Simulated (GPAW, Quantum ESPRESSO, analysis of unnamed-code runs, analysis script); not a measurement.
### Al_i in AlH3 (R-3c): levels and formation energies (Quantum ESPRESSO)

The cell holds 65 atoms: 17 Al and 48 H. Cell: a = 9.315 Å, b = 9.315 Å, c = 9.315 Å, α = 55.6°, β = 55.6°, γ = 55.6°. It derives from AlH3 (space group R-3c). Nearest the centre at fractional (0.460, 0.107, 0.255): Al65 at 1.34 Å, H5 at 1.46 Å, H54 at 1.47 Å, H4 at 1.51 Å, H7 at 1.62 Å, Al1 at 1.86 Å, Al42 at 2.19 Å, H40 at 2.42 Å.

* method: Quantum ESPRESSO plane-wave DFT, PBEsol, GBRV 1.5 PBEsol potentials; relaxation of all atoms of a defect supercell (and 4 further levels or steps)
* program: Quantum ESPRESSO 7.5 and analysis script
* settings of one run: k points one point (1/4, 1/4, 1/4), cutoff 544.228 eV, 54 bands, potential files Al: al_pbesol_v1.uspp.F.UPF, H: h_pbesol_v1.4.uspp.F.UPF, valence Al: 3.0, H: 1.0 e, potential kinds Al: us, H: us, pp set GBRV 1.5 PBEsol, ecut scale 0.9, twin task dl-e36f574d6cab23c4, cell from relaxed with Quantum ESPRESSO at this level in an earlier run
* cost: 8 runs, 26 min in all on 4 MPI ranks of Arm Neoverse V1, shared host (the runs of this entry)
* notes: The program’s warnings: negative rho and the system is metallic, specify occupations. Of the steps between neighbouring charges, (+2/+1) (2.60 eV) and (+1/0) (3.45 eV) lie outside the gap. Where such a step puts a carrier into a host band, it costs more at these k-points than at the band edge (no band-filling term is applied), and its value means little; where the carrier stays bound, the too small gap or a large relaxation puts the step outside. Keep in mind: periodic copies of the defect are only 8.7 Å apart; PBEsol makes the gap too small and tends to spread out bound carriers; force components of up to 0.11 eV/Å remain in a run at the final settings.
* gap of the host: 2.31 eV
* formation energy at charge plus 3, Fermi level at the valence top, the exchanged atoms from their elements: -4.07 eV

With Quantum ESPRESSO, Al_i has (+3/+2) at 2.21 eV from the valence top, in doubt (see the remarks), in a gap of 2.31 eV (charges 0 to +3 were run). The largest correction, 2.345 eV at charge +3, is 1.851 eV from the point charge and 0.494 eV from the shift.

[Hosts, paths, dates, database ids (printed as entryN), source tags and the programs' standing remarks are cut or masked in the printed files.]
